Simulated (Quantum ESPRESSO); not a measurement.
# FeBiO3: which magnetic order is lowest

Does FeBiO3 prefer parallel or opposed moments, or none?

Main program and level: Quantum ESPRESSO 7.5; PBE with U = 4.5 eV on Fe d (ortho-atomic projectors); plane waves with GBRV 1.5 PBE potentials, no spin-orbit coupling.

This is a report of a sequence of runs, with most program output left out.

## Step 1: Set-up

The structure is trigonal, space group R3c (No. 161). Conventional cell: a = 5.588 Å, b = 5.588 Å, c = 13.867 Å, α = 90.00°, β = 90.00°, γ = 120.00°. Fe has 6 O at 1.94 to 2.12 Å nearest. Nearest to Bi lie 6 O at 2.31 to 2.52 Å. O has 2 Fe at 1.94 to 2.12 Å and 2 Bi at 2.31 to 2.52 Å nearest. Farther neighbours and most contacts between anions are not listed.

Coordinates:

```cif
data_structure
_symmetry_space_group_name_H-M 'P 1'
_symmetry_Int_Tables_number 1
_cell_length_a 5.6368
_cell_length_b 5.6368
_cell_length_c 5.6368
_cell_angle_alpha 59.424
_cell_angle_beta 59.424
_cell_angle_gamma 59.424
_cell_volume 124.98
loop_
_atom_site_label
_atom_site_type_symbol
_atom_site_fract_x
_atom_site_fract_y
_atom_site_fract_z
_atom_site_occupancy
Fe1 Fe 0.22120 0.22120 0.22120 1
Fe2 Fe 0.72120 0.72120 0.72120 1
Bi3 Bi 0.00000 0.00000 0.00000 1
Bi4 Bi 0.50000 0.50000 0.50000 1
O5 O 0.39730 0.52330 0.94230 1
O6 O 0.94230 0.39730 0.52330 1
O7 O 0.52330 0.94230 0.39730 1
O8 O 0.44230 0.02330 0.89730 1
O9 O 0.02330 0.89730 0.44230 1
O10 O 0.89730 0.44230 0.02330 1
```

The cell comes from the Crystallography Open Database.

## Step 2: Run 1 (ferro ++)

The signs are those of the starting moments on the seeded atoms, the atoms that are given a moment.

pw.in reads:

```
&CONTROL
  calculation = 'scf'
  prefix = 'pwscf'
  outdir = './tmp'
  pseudo_dir = './pseudo'
  disk_io = 'nowf'
/
&SYSTEM
  ibrav = 0
  celldm(1) = 8
  nat = 10
  ntyp = 3
  ecutwfc = 40
  ecutrho = 280
  nbnd = 67
  occupations = 'smearing'
  smearing = 'fd'
  degauss = 0.00367493
  nspin = 2
  starting_magnetization(1) = 0.25
  starting_magnetization(2) = 0
  starting_magnetization(3) = 0
/
&ELECTRONS
  conv_thr = 2d-08
  electron_maxstep = 150
  mixing_beta = 0.3
/
ATOMIC_SPECIES
Fe     55.8450 fe_pbe_v1.5.uspp.F.UPF
Bi    208.9804 bi_pbe_v1.uspp.F.UPF
O      15.9990 o_pbe_v1.2.uspp.F.UPF
CELL_PARAMETERS alat
   0.6599396058724    0.3810163091083    1.0918680070832
  -0.6599396058724    0.3810163091083    1.0918680070832
   0.0000000000000   -0.7620326181930    1.0918680070832
ATOMIC_POSITIONS crystal
Fe      0.2212000000    0.2212000000    0.2212000000
Fe      0.7212000000    0.7212000000    0.7212000000
Bi      0.0000000000    0.0000000000    0.0000000000
Bi      0.5000000000    0.5000000000    0.5000000000
O       0.3973000000    0.5233000000    0.9423000000
O       0.9423000000    0.3973000000    0.5233000000
O       0.5233000000    0.9423000000    0.3973000000
O       0.4423000000    0.0233000000    0.8973000000
O       0.0233000000    0.8973000000    0.4423000000
O       0.8973000000    0.4423000000    0.0233000000
K_POINTS automatic
6 6 6 0 0 0
HUBBARD {ortho-atomic}
U Fe-3d 4.5000
```

Command:

```console
$ OMP_NUM_THREADS=1 mpirun -n 4 pw.x -nk 4 -in pw.in > pw.out
```

It took 69 s on 4 MPI ranks of Intel Xeon 6975P-C (Granite Rapids), shared host; peak memory 0.96 GiB.

Spin moment in the atom's sphere by atom:

```csv
atom,spin moment in the atom's sphere (μB)
Fe1,3.94
Fe2,3.94
Bi3,0.01
Bi4,0.01
O5,0.19
O6,0.19
O7,0.19
O8,0.19
O9,0.19
O10,0.19
```

Numbers from this step:

| Property | Result |
| --- | --- |
| smearing term TS | 1.28e-7 eV |
| magnetization | 10 μB |
| absolute magnetization | 10.02 μB |
| final state | ferromagnetic |

## Step 3: Run 2 (antiferro +−)

pw.in: that of step 2 with these lines changed.

```diff
@@ -11,6 +11,6 @@
   nat = 10
-  ntyp = 3
+  ntyp = 4
   ecutwfc = 40
   ecutrho = 280
-  nbnd = 67
+  nbnd = 63
   occupations = 'smearing'
@@ -20,4 +20,5 @@
   starting_magnetization(1) = 0.25
-  starting_magnetization(2) = 0
+  starting_magnetization(2) = -0.25
   starting_magnetization(3) = 0
+  starting_magnetization(4) = 0
 /
@@ -29,3 +30,4 @@
 ATOMIC_SPECIES
-Fe     55.8450 fe_pbe_v1.5.uspp.F.UPF
+Fe1    55.8450 fe_pbe_v1.5.uspp.F.UPF
+Fe2    55.8450 fe_pbe_v1.5.uspp.F.UPF
 Bi    208.9804 bi_pbe_v1.uspp.F.UPF
@@ -37,4 +39,4 @@
 ATOMIC_POSITIONS crystal
-Fe      0.2212000000    0.2212000000    0.2212000000
-Fe      0.7212000000    0.7212000000    0.7212000000
+Fe1     0.2212000000    0.2212000000    0.2212000000
+Fe2     0.7212000000    0.7212000000    0.7212000000
 Bi      0.0000000000    0.0000000000    0.0000000000
@@ -50,2 +52,3 @@
 HUBBARD {ortho-atomic}
-U Fe-3d 4.5000
+U Fe1-3d 4.5000
+U Fe2-3d 4.5000
```

Wall time 81 s (4 MPI ranks); peak memory 1.1 GiB; 5.4 min of CPU time.

Spin moment in the atom's sphere by atom:

```csv
atom,spin moment in the atom's sphere (μB)
Fe1,3.85
Fe2,-3.85
Bi3,0.00
Bi4,0.00
O5,0.05
O6,0.05
O7,0.05
O8,-0.05
O9,-0.05
O10,-0.05
```

Read from the output:

```yaml
smearing_term_ts: 1.84e-11 eV
magnetization: 0 μB
absolute_magnetization: 8.887 μB
final_state: antiferromagnetic
```

## Step 4: Start 3: no spin polarisation

pw.in: that of step 3 with these lines changed.

```diff
@@ -11,3 +11,3 @@
   nat = 10
-  ntyp = 4
+  ntyp = 3
   ecutwfc = 40
@@ -18,7 +18,2 @@
   degauss = 0.00367493
-  nspin = 2
-  starting_magnetization(1) = 0.25
-  starting_magnetization(2) = -0.25
-  starting_magnetization(3) = 0
-  starting_magnetization(4) = 0
 /
@@ -30,4 +25,3 @@
 ATOMIC_SPECIES
-Fe1    55.8450 fe_pbe_v1.5.uspp.F.UPF
-Fe2    55.8450 fe_pbe_v1.5.uspp.F.UPF
+Fe     55.8450 fe_pbe_v1.5.uspp.F.UPF
 Bi    208.9804 bi_pbe_v1.uspp.F.UPF
@@ -39,4 +33,4 @@
 ATOMIC_POSITIONS crystal
-Fe1     0.2212000000    0.2212000000    0.2212000000
-Fe2     0.7212000000    0.7212000000    0.7212000000
+Fe      0.2212000000    0.2212000000    0.2212000000
+Fe      0.7212000000    0.7212000000    0.7212000000
 Bi      0.0000000000    0.0000000000    0.0000000000
@@ -52,3 +46,2 @@
 HUBBARD {ortho-atomic}
-U Fe1-3d 4.5000
-U Fe2-3d 4.5000
+U Fe-3d 4.5000
```

Elapsed: 42 s, on 4 MPI ranks; peak memory 0.66 GiB; 2.8 min of CPU time.

Read from the output:

```yaml
smearing_term_ts: 0.05409 eV
final_state: non-magnetic (no spin polarisation)
```

## Step 5: Ranking

An order is kept where moments of 0.15 μB or more survive with the typed signs; meshes match where a doubled cell samples the same k points as the first cell.

Orders:

```csv
start,final state,typed order kept,energy over the lowest (meV a seeded atom),largest site moment (μB),net moment (μB a cell of the first run),mesh matched,CPU time (s)
ferro ++,ferromagnetic,yes,233.7,3.943,10,yes,274.2
antiferro +-,antiferromagnetic,yes,0,3.851,0,yes,324.1
no spin polarisation,non-magnetic,-,2505,0,0,yes,166.2
```

## Step 6: Occupations of the corrected shells in the lowest state

Occupations of the Hubbard shells:

```csv
block,type,shell,spin,electrons,occupation numbers
1,Fe1,3d,up,4.966,0.989 0.989 0.995 0.996 0.996
1,Fe1,3d,down,0.772,0.089 0.090 0.090 0.252 0.252
2,Fe2,3d,up,0.772,0.089 0.090 0.090 0.252 0.252
2,Fe2,3d,down,4.966,0.989 0.989 0.995 0.996 0.996
```

## Step 7: Results

| Item | Value |
| --- | --- |
| lowest state found | antiferromagnetic (from antiferro +-) |
| largest site moment | 3.85 μB |
| next state with moments | ferromagnetic, 234 meV a seeded atom higher |
| state without moments (under the same U) | 2505 meV a seeded atom higher |

**Reading.** Under a U the spinless run pays the Hubbard penalty of a partly filled shell, so its energy overstates what forming the moments gains. Only these 3 starts were compared; other wavevectors, canted and longer-period orders were not.

[Logs and program files are shortened in this print: banners, set-up blocks, solver, clock and traceback lines can be left out without a mark of their own.]

[Logs are printed without paths, hosts, clocks, repeated set-up lines and the standing remarks that a program may print on its own settings, such as how far it seeks lower states.]

[Hosts, paths, dates, database ids (printed as entryN), source tags and the programs' standing remarks are cut or masked in the printed files.]

[Where a cell is said to come from a database of computed structures, the database is the Materials Project.]
